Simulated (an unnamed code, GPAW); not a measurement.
# Optical response of a layer of TiO2 (model structure)

A sheet has no bulk dielectric constant, so the results for TiO2 (model structure) are given per area. The structure is a model built here, which may or may not match a known phase. The cell is first relaxed with the unnamed code.

Main program and level: GPAW 26.7.0; DFT, LDA, plane-wave PAW (GPAW data sets), scalar-relativistic, RPA, optical limit.

### 1. Starting point

The cell holds 3 atoms: 1 Ti and 2 O. Its edges and angles: a = 2.775 Å, b = 2.775 Å, c = 28.346 Å, α = 90.0°, β = 90.0°, γ = 60.0°. All S replaced by O in a single layer of TiS2. Vacuum lies along c. The height across the vacuum is the one that the program set for its solve, not the one typed.

### 2. Relaxation

Spectra hang on bond lengths, so the cell is first brought to its minimum.

This step: DFT, LDA, plane-wave PAW, default files, scalar-relativistic, relaxation (unnamed code).

File input.yaml:

```yaml
crystal:
  lattice:
    - [2.7747758475, 1.5e-09, 0.0]
    - [1.3874938, 2.4029652429, 0.0]
    - [0.0, 0.0, 18.80506101]
  atoms:
    - { symbol: Ti, position: [0.0, 0.0, 0.50006882] }
    - { symbol: O, position: [0.33278501, 0.33278501, 0.56043207] }
    - { symbol: O, position: [0.66604039, 0.66604039, 0.43956793] }
  periodic: [true, true, false]
kpoints:
  mp_grid: { grid: [9, 9, 1] }
scf:
  occupations: { method: fermi_dirac, width: 0.05 }
hamiltonian:
  xc: lda
output:
  forces: true
  stress: true
relax:
  f_tol: 0.02
  max_steps: 50
  cell: {}
```

Launch:

```sh
> dft run input.yaml --threads 1 --pin off --max-ram 4096MiB --backend cpu --events-out ev --progress --plain --runs-dir out
```

Numbers of over 12 decimals in the logs are rounded to 6 here.

Log:

```text
Warning: crystal.periodic: the lattice vector that does not repeat stood 0.000° off the slab's normal, 18.805 Å along it as the deck builds it. The run solves the slab on a vector along the normal, 28.346 Å long, with every atom where it was (on the deck's vector they left 16.53 Å outside them, and the widest stretch free of ions among them is 1.14 Å). A fractional position that the run reports is one of the run's ce [...]
crystal.periodic: the lattice vector that does not repeat stood 0.000° off the slab's normal, 18.805 Å along it as the deck builds it. The run solves the slab on a vector along the normal, 28.346 Å long, with every atom where it was (on the deck's vector they left 16.53 Å outside them, and the widest stretch free of ions among them is 1.14 Å). A fractional position that the run reports is one of the run's cell, which [...]
Engine: dft, aarch64-unknown-linux-gnu
Pseudopotentials: kind: paw
Pseudopotential: Ti, paw, valence charge 12, recommended cutoff 420 eV (normal), Ti.paw
Pseudopotential: O, paw, valence charge 6, recommended cutoff 420 eV (normal), O.paw
Functional definition: SPW92
  exchange = slater_x
  correlation = pw_c
Crystal: 3 atoms, lattice volume = 189.000 Å³
Basis set: ecut = 420 eV, 3707 PW (Γ)
Bands: 16, of which v1, the nominal top of the filled ones, is band 12 counted from 1 (11 counted from 0)
Symmetry: 2 space group operations
Space group: Cm (ITA 8), of the structure as read, at distance tolerance 5.7e-5 Å
k-points: 25 of 81 (time reversal used)
Non-local potential: Ti, projectors of the file, l = 0: 3, l = 1: 2, l = 2: 3, l = 3: 1
Non-local potential: O, projectors of the file, l = 0: 2, l = 1: 2, l = 2: 1
PAW form: soft (Blöchl's): semilocal exchange-correlation on the pseudo side does not see the compensation charge
PAW frozen core: Ti, regenerated for the run's functional, and the local potential with it (the file was generated under x = pbe(κ = 0.804, μ = 0.219515), c = pbe(β = 0.066725))
PAW frozen core: O, regenerated for the run's functional, and the local potential with it (the file was generated under x = pbe(κ = 0.804, μ = 0.219515), c = pbe(β = 0.066725))
PAW one-centre angular grid: Ti, 590 points (default); XC on 64 Gauss nodes
PAW one-centre angular grid: O, 110 points (default); XC on 64 Gauss nodes
Initial density: superposition of atomic densities (neutral atoms: chi_scale 0, normalization atom), corrected by the library's trained network
Initial wavefunctions: pseudopotential atomic-orbital guess
Functional: x = slater, c = lda
SCF iter   1: F=—  HF=-3564.055647 eV  |F-HF|=—  |Δ(HF+E_count)|=         —  Δρ=1.17e-2  dr2=2.92e-1  ethr=1.77e-3  ⟨swp⟩=12.6  Hψ=3593  notcnv=0
preconditioner: auto → none  [insulator: Δε(μ)=1.774 eV  Ē_g=9.956 eV  σ=0.050 eV  W_gap=1.00  n_scr=16 (ndim 8)  ℏωp=10.8 eV  f_vac=0.815  D(μ)=0.00/eV (n_scr^D=0)  ε∞_Penn≈2.2]
SCF iter   2: F=—  HF=-3564.178830 eV  |F-HF|=—  |Δ(HF+E_count)|=   1.23e-1  Δρ=2.07e-2  dr2=9.96e-1  ethr=1.22e-3  ⟨swp⟩=4.2  Hψ=1225  notcnv=0  recentre
SCF iter   3: F=—  HF=-3564.009891 eV  |F-HF|=—  |Δ(HF+E_count)|=   1.69e-1  Δρ=2.22e-3  dr2=5.72e-3  ethr=1.22e-3  ⟨swp⟩=3.1  Hψ=876  notcnv=0
SCF iter   4: F=—  HF=-3564.012478 eV  |F-HF|=—  |Δ(HF+E_count)|=   2.59e-3  Δρ=1.88e-3  dr2=6.84e-3  ethr=2.38e-5  ⟨swp⟩=3.4  Hψ=1188  notcnv=0
SCF iter   5: F=—  HF=-3564.011327 eV  |F-HF|=—  |Δ(HF+E_count)|=   1.15e-3  Δρ=1.10e-3  dr2=4.54e-3  ethr=2.38e-5  ⟨swp⟩=3.6  Hψ=914  notcnv=0
SCF iter   6: F=—  HF=-3564.010803 eV  |F-HF|=—  |Δ(HF+E_count)|=   5.23e-4  Δρ=5.36e-4  dr2=4.90e-4  ethr=1.89e-5  ⟨swp⟩=2.6  Hψ=561  notcnv=0
SCF iter   7: F=—  HF=-3564.010748 eV  |F-HF|=—  |Δ(HF+E_count)|=   5.56e-5  Δρ=2.79e-4  dr2=1.02e-4  ethr=2.04e-6  ⟨swp⟩=3.2  Hψ=978  notcnv=0
SCF iter   8: F=—  HF=-3564.010716 eV  |F-HF|=—  |Δ(HF+E_count)|=   3.16e-5  Δρ=9.30e-5  dr2=1.14e-5  ethr=4.26e-7  ⟨swp⟩=3.8  Hψ=905  notcnv=0
SCF iter   9: F=—  HF=-3564.010788 eV  |F-HF|=—  |Δ(HF+E_count)|=   7.20e-5  Δρ=3.55e-5  dr2=1.54e-6  ethr=4.76e-8  ⟨swp⟩=3.0  Hψ=786  notcnv=0
SCF iter  10: F=-3564.010787 eV  HF=-3564.010787 eV  |F-HF|=3.40e-8  |Δ(HF+E_count)|=   5.67e-7  Δρ=5.17e-6  dr2=3.28e-8  ethr=4.17e-10  ⟨swp⟩=6.5  Hψ=2447  notcnv=0
SCF 1 converged in 10 iterations: F = -3564.010787 eV  dr2 = 3.28e-8
  greatest PAW one-centre occupation: 0.999 electrons in one spin orbital (limit 2), on the Ti atom at site 0 (counted from 0), in its partial waves of l = 0
relax step   1: F+E_penalty+E_count = -3564.01078737 eV  Δ(F+E_penalty+E_count) = +0.000e0 eV  max|allowed force component| = 2.615e0 eV/Å  Δτ_max = 0.0000 Å  P = +8.016 N/m  Ω = 189.000 Å³  fix = [c, alpha, beta]  reactions: c +0.000 N/m; alpha +0.000, beta +0.000 N/m/rad  (10 SCF iters, dr2 threshold 1.00e-7 eV, accepted)
Crystal: 3 atoms, lattice volume = 207.836 Å³
Basis set: ecut = 420 eV, 4031 PW (Γ)
Initial density: handed on by an earlier stage of this run
Initial wavefunctions: those handed on with the density
iter 1 solved again at ethr=5.06e-4 eV; its pass at ethr=3.10e-3 eV (dr2=1.21e-1 eV) is discarded
SCF iter   1: F=—  HF=-3564.648865 eV  |F-HF|=—  |Δ(HF+E_count)|=         —  Δρ=6.94e-3  dr2=1.23e-1  ethr=5.06e-4  ⟨swp⟩=2.3  Hψ=4487  notcnv=0
preconditioner: auto → none  [insulator: Δε(μ)=2.809 eV  Ē_g=10.181 eV  σ=0.050 eV  W_gap=1.00  n_scr=16 (ndim 8)  ℏωp=10.3 eV  f_vac=0.826  D(μ)=0.00/eV (n_scr^D=0)  ε∞_Penn≈2.0]
SCF iter   2: F=—  HF=-3564.613443 eV  |F-HF|=—  |Δ(HF+E_count)|=   3.54e-2  Δρ=4.75e-3  dr2=4.47e-2  ethr=5.06e-4  ⟨swp⟩=3.0  Hψ=798  notcnv=0
SCF iter   3: F=—  HF=-3564.612932 eV  |F-HF|=—  |Δ(HF+E_count)|=   5.11e-4  Δρ=4.24e-3  dr2=4.21e-2  ethr=1.86e-4  ⟨swp⟩=3.3  Hψ=906  notcnv=0
SCF iter   4: F=—  HF=-3564.605904 eV  |F-HF|=—  |Δ(HF+E_count)|=   7.03e-3  Δρ=9.87e-4  dr2=1.15e-3  ethr=1.76e-4  ⟨swp⟩=2.8  Hψ=754  notcnv=0
SCF iter   5: F=—  HF=-3564.605934 eV  |F-HF|=—  |Δ(HF+E_count)|=   3.02e-5  Δρ=1.87e-4  dr2=3.26e-5  ethr=4.81e-6  ⟨swp⟩=3.4  Hψ=857  notcnv=0
SCF iter   6: F=—  HF=-3564.606023 eV  |F-HF|=—  |Δ(HF+E_count)|=   8.93e-5  Δρ=1.47e-4  dr2=1.02e-4  ethr=1.36e-7  ⟨swp⟩=3.6  Hψ=862  notcnv=0
SCF iter   7: F=—  HF=-3564.606012 eV  |F-HF|=—  |Δ(HF+E_count)|=   1.19e-5  Δρ=4.46e-5  dr2=7.71e-6  ethr=1.36e-7  ⟨swp⟩=3.0  Hψ=665  notcnv=0
SCF iter   8: F=—  HF=-3564.606011 eV  |F-HF|=—  |Δ(HF+E_count)|=   9.34e-7  Δρ=1.52e-5  dr2=5.59e-7  ethr=3.21e-8  ⟨swp⟩=2.6  Hψ=542  notcnv=0
SCF iter   9: F=-3564.606011 eV  HF=-3564.606011 eV  |F-HF|=1.54e-8  |Δ(HF+E_count)|=   1.13e-9  Δρ=3.99e-6  dr2=1.91e-8  ethr=1.25e-9  ⟨swp⟩=7.2  Hψ=1829  notcnv=0
[...]
preconditioner: auto → none  [insulator: Δε(μ)=2.862 eV  Ē_g=10.259 eV  σ=0.050 eV  W_gap=1.00  n_scr=16 (ndim 8)  ℏωp=10.3 eV  f_vac=0.823  D(μ)=0.00/eV (n_scr^D=0)  ε∞_Penn≈2.0]
SCF iter   2: F=—  HF=-3564.614936 eV  |F-HF|=—  |Δ(HF+E_count)|=   1.25e-3  Δρ=9.96e-4  dr2=2.30e-3  ethr=1.86e-5  ⟨swp⟩=2.4  Hψ=712  notcnv=0
SCF iter   3: F=—  HF=-3564.614687 eV  |F-HF|=—  |Δ(HF+E_count)|=   2.49e-4  Δρ=6.57e-4  dr2=1.03e-3  ethr=9.59e-6  ⟨swp⟩=3.4  Hψ=889  notcnv=0
SCF iter   4: F=—  HF=-3564.614537 eV  |F-HF|=—  |Δ(HF+E_count)|=   1.50e-4  Δρ=3.15e-4  dr2=2.22e-4  ethr=4.28e-6  ⟨swp⟩=2.0  Hψ=479  notcnv=0
SCF iter   5: F=—  HF=-3564.614608 eV  |F-HF|=—  |Δ(HF+E_count)|=   7.14e-5  Δρ=1.91e-4  dr2=1.74e-4  ethr=9.24e-7  ⟨swp⟩=3.0  Hψ=668  notcnv=0
SCF iter   6: F=—  HF=-3564.614587 eV  |F-HF|=—  |Δ(HF+E_count)|=   2.12e-5  Δρ=6.42e-5  dr2=6.33e-6  ethr=7.26e-7  ⟨swp⟩=2.6  Hψ=502  notcnv=0
SCF iter   7: F=—  HF=-3564.614586 eV  |F-HF|=—  |Δ(HF+E_count)|=   9.69e-7  Δρ=1.73e-5  dr2=4.26e-7  ethr=2.64e-8  ⟨swp⟩=3.7  Hψ=853  notcnv=0
SCF iter   8: F=-3564.614586 eV  HF=-3564.614586 eV  |F-HF|=3.24e-8  |Δ(HF+E_count)|=   5.16e-8  Δρ=5.45e-6  dr2=4.13e-8  ethr=1.25e-9  ⟨swp⟩=7.0  Hψ=1775  notcnv=0
SCF 3 converged in 8 iterations: F = -3564.614586 eV  dr2 = 4.13e-8
relax step   3: F+E_penalty+E_count = -3564.61458618 eV  Δ(F+E_penalty+E_count) = -8.576e-3 eV  max|allowed force component| = 5.342e-2 eV/Å  Δτ_max = 0.0227 Å  P = -0.151 N/m  Ω = 209.505 Å³  energy of the carried Pulay correction = -2.124e-2 eV  fix = [c, alpha, beta]  reactions: c -0.000 N/m; alpha -0.000, beta -0.000 N/m/rad  (8 SCF iters, dr2 threshold 3.00e-7 eV, accepted)
[...]
relax step   4: F+E_penalty+E_count = -3564.61470308 eV  Δ(F+E_penalty+E_count) = -1.169e-4 eV  max|allowed force component| = 6.003e-3 eV/Å  Δτ_max = 0.0023 Å  P = -0.016 N/m  Ω = 209.508 Å³  energy of the carried Pulay correction = -2.125e-2 eV  fix = [c, alpha, beta]  reactions: c -0.000 N/m; alpha -0.000, beta -0.000 N/m/rad  (6 SCF iters, dr2 threshold 1.78e-7 eV, accepted)
[...]
relax step   5: F+E_penalty+E_count = -3564.65586649 eV  Δ(F+E_penalty+E_count) = -4.116e-2 eV  max|allowed force component| = 6.052e-3 eV/Å  Δτ_max = 0.0000 Å  P = +0.987 N/m  Ω = 209.508 Å³  fix = [c, alpha, beta]  reactions: c +0.000 N/m; alpha +0.000, beta +0.000 N/m/rad  stress off target by 9.88e-1 N/m on what of the cell is left free  SCF on the basis re-selected at this cell (its energy is not comparable with the rows above)  (9 SCF iters)
[...]
relax step   6: F+E_penalty+E_count = -3564.65627696 eV  Δ(F+E_penalty+E_count) = -4.105e-4 eV  max|allowed force component| = 5.047e-3 eV/Å  Δτ_max = 0.0046 Å  P = +0.176 N/m  Ω = 211.014 Å³  energy of the carried Pulay correction = -1.515e-3 eV  fix = [c, alpha, beta]  reactions: c +0.000 N/m; alpha +0.000, beta +0.000 N/m/rad  (7 SCF iters, dr2 threshold 3.00e-7 eV, accepted)
[...]
relax step   7: F+E_penalty+E_count = -3564.65601408 eV  Δ(F+E_penalty+E_count) = +2.629e-4 eV  max|allowed force component| = 2.222e-4 eV/Å  Δτ_max = 0.0012 Å  P = +0.006 N/m  Ω = 211.334 Å³  energy of the carried Pulay correction = -1.847e-3 eV  fix = [c, alpha, beta]  reactions: c +0.000 N/m; alpha +0.000, beta +0.000 N/m/rad  (6 SCF iters, dr2 threshold 5.17e-8 eV, accepted)
[...]
relax step   8: F+E_penalty+E_count = -3564.65600254 eV  Δ(F+E_penalty+E_count) = +1.154e-5 eV  max|allowed force component| = 6.508e-5 eV/Å  Δτ_max = 0.0000 Å  P = +0.000 N/m  Ω = 211.345 Å³  energy of the carried Pulay correction = -1.859e-3 eV  fix = [c, alpha, beta]  reactions: c +0.000 N/m; alpha +0.000, beta +0.000 N/m/rad  (6 SCF iters, accepted)
iter 1 solved again at ethr=7.02e-8 eV; its pass at ethr=3.10e-3 eV (dr2=1.68e-5 eV) is discarded
SCF iter   1: F=—  HF=-3564.657081 eV  |F-HF|=—  |Δ(HF+E_count)|=         —  Δρ=6.60e-5  dr2=7.01e-7  ethr=7.02e-8  ⟨swp⟩=7.0  Hψ=5353  notcnv=0
SCF iter   2: F=—  HF=-3564.657552 eV  |F-HF|=—  |Δ(HF+E_count)|=   4.71e-4  Δρ=3.42e-5  dr2=6.19e-7  ethr=2.92e-9  ⟨swp⟩=3.2  Hψ=773  notcnv=0
SCF iter   3: F=—  HF=-3564.657692 eV  |F-HF|=—  |Δ(HF+E_count)|=   1.40e-4  Δρ=2.47e-5  dr2=6.13e-7  ethr=2.58e-9  ⟨swp⟩=3.3  Hψ=861  notcnv=0
SCF iter   4: F=—  HF=-3564.657813 eV  |F-HF|=—  |Δ(HF+E_count)|=   1.20e-4  Δρ=5.13e-6  dr2=4.78e-9  ethr=2.56e-9  ⟨swp⟩=2.5  Hψ=628  notcnv=0
SCF iter   5: F=—  HF=-3564.657841 eV  |F-HF|=—  |Δ(HF+E_count)|=   2.80e-5  Δρ=1.08e-6  dr2=1.23e-9  ethr=1.99e-11  ⟨swp⟩=3.8  Hψ=952  notcnv=0
SCF iter   6: F=—  HF=-3564.657841 eV  |F-HF|=—  |Δ(HF+E_count)|=   5.15e-7  Δρ=3.66e-7  dr2=1.01e-10  ethr=5.14e-12  ⟨swp⟩=3.0  Hψ=721  notcnv=0
SCF iter   7: F=—  HF=-3564.657841 eV  |F-HF|=—  |Δ(HF+E_count)|=   1.78e-7  Δρ=5.89e-7  dr2=1.65e-9  ethr=1.00e-12  ⟨swp⟩=11.5  Hψ=2790  notcnv=0
SCF iter   8: F=-3564.657841 eV  HF=-3564.657841 eV  |F-HF|=5.00e-11  |Δ(HF+E_count)|=   3.86e-9  Δρ=5.05e-8  dr2=3.41e-12  ethr=1.00e-12  ⟨swp⟩=9.0  Hψ=2712  notcnv=0
SCF 9 converged in 8 iterations: F = -3564.657841 eV  dr2 = 3.41e-12
relax step   9: F+E_penalty+E_count = -3564.65784132 eV  Δ(F+E_penalty+E_count) = -1.839e-3 eV  max|allowed force component| = 6.289e-5 eV/Å  Δτ_max = 0.0000 Å  P = +0.014 N/m  Ω = 211.345 Å³  fix = [c, alpha, beta]  reactions: c +0.000 N/m; alpha +0.000, beta +0.000 N/m/rad  stress off target by 1.44e-2 N/m on what of the cell is left free  SCF on the basis re-selected at this cell (its energy is not comparable with the rows above)  (8 SCF iters)
basis re-selected at this cell: Δ(F+E_penalty+E_count) = -1.839e-3 eV, ΔP = +0.014 N/m vs the last step (what re-selecting the basis moved, of the pressure what is left beyond the Pulay correction that the steps carried, after the strain that the cell walked since its last selection, with what the two solves' SCF thresholds leave and, on support functions, any second-order correction that the steps lacked; it is no m [...]
SCF converged after 8 iterations
Free energy (F): -3564.657841 eV
Harris-Foulkes:  -3564.657841 eV  (|F-HF|=5.00e-11)
Internal energy: -3564.657841 eV  (E = F + TS)
E sigma→0 (E₀):  -3564.657841 eV
Fermi energy:    -7.198493 eV
--- Per-component energies (eV) ---
  E_band       = -602.376704
  E_kinetic    = 622.726361
  E_local      = -44466.230301  (includes V_loc(G=0)·N_el)
  E_nonlocal   = 106.268676
  E_hartree    = 21842.927451
  E_xc         = -242.916316
  E_vxc        = -309.747397  (∫ρ·V_xc dr)
  E_paw        = -1290.700909  (= ΣΔE_a)
  E_vpaw       = -241.254221  (= ΣTr[D̂ρ^β])
  E_aug_tail   = 0.005193  (compensation charges beyond the density's cutoff)
  E_ewald      = 19862.742211
  E_core_change = 0.519793  (= ΣΔE_core)
  E_smearing   = -0.000000  (= −TS)
  E_closure    = 0.000000  (closes the sum)
  Σ components = -3564.657841   (vs F -3564.657841, Δ=0.00e0)
--- Forces (eV/Å), atoms counted from 1 ---
  atom   1  Ti     0.00006321     0.00003649     0.00076311
  atom   2  O     -0.00002113    -0.00001220     0.00070616
  atom   3  O     -0.00004111    -0.00002373     0.00076759
  max |Σ_I F_I| component: 2.24e-3 eV/Å
--- 2D stress c σ (N/m, compression-positive) ---
        0.014345       0.000011       0.000000
        0.000011       0.014332      -0.000000
        0.000000      -0.000000       0.000000
  P = ½ c Tr σ = 0.0143 N/m
--- Relaxed structure (7 steps of the walk, 7 accepted, 2 SCFs on fresh bases) ---
  F+E_penalty+E_count = -3564.65784132 eV   max|allowed force component| = 6.289e-5 eV/Å   (the final SCF, on the basis selected at the relaxed cell)
  cell:  # Å, volume = 211.3449 Å³
    - [2.934181, -6.428170300655761e-5, 0]
    - [1.467147, 2.541043, 0]
    - [0, 0, 28.345715]
  atoms:
    - { symbol: Ti, position: [-0.000395089, -0.000395089, 0.331724] }
    - { symbol: O, position: [0.332943, 0.332943, 0.365284] }
    - { symbol: O, position: [0.666277, 0.666277, 0.298166] }
```

Wall time 72 s (1 thread of Arm Neoverse V1, shared host); peak memory 0.38 GiB.

With the open boundary the program solves in a cell lengthened to 28.3 Å along the normal; volumes below are of that cell.

Step by step:

| step | energy less that of the first step (eV) | largest force component (eV/Å) | volume (Å³) |
| --- | --- | --- | --- |
| 1 | 0.0000 | 2.6150 | 189.00 |
| 2 | -0.5952 | 0.4359 | 207.84 |
| 3 | -0.6038 | 0.0534 | 209.51 |
| 4 | -0.6039 | 0.0060 | 209.51 |
| 5* | -0.6451 | 0.0061 | 209.51 |
| 6 | -0.6455 | 0.0050 | 211.01 |
| 7 | -0.6452 | 0.0002 | 211.33 |
| 8 | -0.6452 | 0.0001 | 211.34 |
| 9* | -0.6471 | 0.0001 | 211.34 |

Relaxation steps marked * repeat the geometry before them on a plane-wave basis chosen anew for their cell, so energy and pressure can jump there.

Forces are held to the 2 operations that the run works with; a distortion that breaks them can't arise in this run.

| cell as run | before | after | change |
| --- | --- | --- | --- |
| a (Å) | 2.775 | 2.934 | +5.7 % |
| b (Å) | 2.775 | 2.934 | +5.7 % |

The atoms that moved most (Å, along periodic axes as changes of fractional coordinates times the final cell, across vacuum about the mean position):

| atom | dx | dy | dz | length |
| --- | --- | --- | --- | --- |
| O3 | 0.001 | 0.001 | 0.186 | 0.186 |
| O2 | 0.001 | 0.000 | -0.185 | 0.185 |

Final coordinates:

```xyz
3
Lattice="2.9342 -0.0001 0.0000 1.4671 2.5410 0.0000 0.0000 0.0000 28.3457" Properties=species:S:1:pos:R:3
Ti   -0.0017   -0.0010    9.4029
O     1.4654    0.8460   10.3542
O     2.9325    1.6930    8.4517
```

The relaxation ends with a largest force component of 6.3e-5 eV/Å.

[end of part 1 of 2]

[Machine, clock and banner lines and Python warnings are left out of the logs.]

[Logs are printed without paths, hosts, clocks, repeated set-up lines and the standing remarks that a program may print on its own settings, such as how far it seeks lower states.]

[Hosts, paths, dates, database ids (printed as entryN), source tags and the programs' standing remarks are cut or masked in the printed files.]
